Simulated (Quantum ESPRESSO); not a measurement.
# SrCl2: electronic free energy of the static lattice less the lowest against volume, fitted and tested on a withheld row

System: SrCl2, 1 Sr and 2 Cl in the cell, space group Fm-3m. From the study “SrCl2 (Fm-3m): a volume series of phonon spectra”.

Method: DFT PBE, scalar-relativistic, plane waves, GBRV ultrasoft pseudopotentials (Quantum ESPRESSO 7.5). Settings shared by all rows: cutoff 40 Ry, 8×8×8 k-mesh, fixed occupations, SCF threshold 1.00e-12 Ry. The supercell is 8.3 Å across at its narrowest and was not tested against a larger one: only its own wavevectors are exact, and acoustic branches between them, with the entropy at low temperature, can be off.

Each row is one run; the cell is scaled evenly and the fractional positions agree within 0.0002.

The table, with one value held back (times on 8 MPI ranks of Arm Neoverse V2, shared host):

```csv
volume (Å³/atom),electronic free energy of the static lattice less the lowest (meV/atom),time
28.195,?,6.2 s
28.631,0.756,6.8 s
29.067,0.000,7 s
29.503,0.628,7.8 s
29.939,2.529,7.4 s
30.52,6.870,7.5 s
```

Q: What electronic free energy of the static lattice less the lowest should the row at volume = 28.195 Å³/atom hold? Fit a suitable law to the other rows.

**Law.** Energy against volume follows the Birch–Murnaghan form, which is a polynomial in the Eulerian strain: second order (which fixes B′ at 4), a parabola in t = (V/29.503)^(−2/3) − 1. In symbols, E = c0 + c1 t + c2 t², with electronic free energy of the static lattice less the lowest in meV/atom.

**Fit.** Least squares on 5 rows gives c0 = 0.62826, c1 = -129.466 and c2 = 6715.13.

```csv
volume (Å³/atom),t,computed,fit,computed − fit
28.631,0.020203,0.756,0.7535,0.0025
29.067,0.0099751,0.000,0.0050,-0.0050
29.503,0,0.628,0.6283,-0.0003
29.939,-0.0097323,2.529,2.5243,0.0047
30.52,-0.02234,6.870,6.8720,-0.0020
```

The slope vanishes at t = 0.00964, so the minimum lies at V = 29.503 × (1 + t)^(−3/2) = 29.08 Å³/atom. There B = V d²E/dV² = (4/9)(1 + t)² (d²E/dt²) / V = 33.5 GPa.

**Prediction.** At volume = 28.195 Å³/atom, t = 0.030693, so the law predicts 2.9807 meV/atom. The computed value is 3.016 meV/atom, 0.0353 above the prediction. The row lies beyond the fitted rows, so this is an extrapolation. The miss is 10 times the rms residual of the fit, 0.0034.

[Logs are printed without paths, hosts, clocks, repeated set-up lines and the standing remarks that a program may print on its own settings, such as how far it seeks lower states.]

[Hosts, paths, dates, database ids (printed as entryN), source tags and the programs' standing remarks are cut or masked in the printed files.]

[A step with changed settings may run another functional than the one named; its input shows which.]
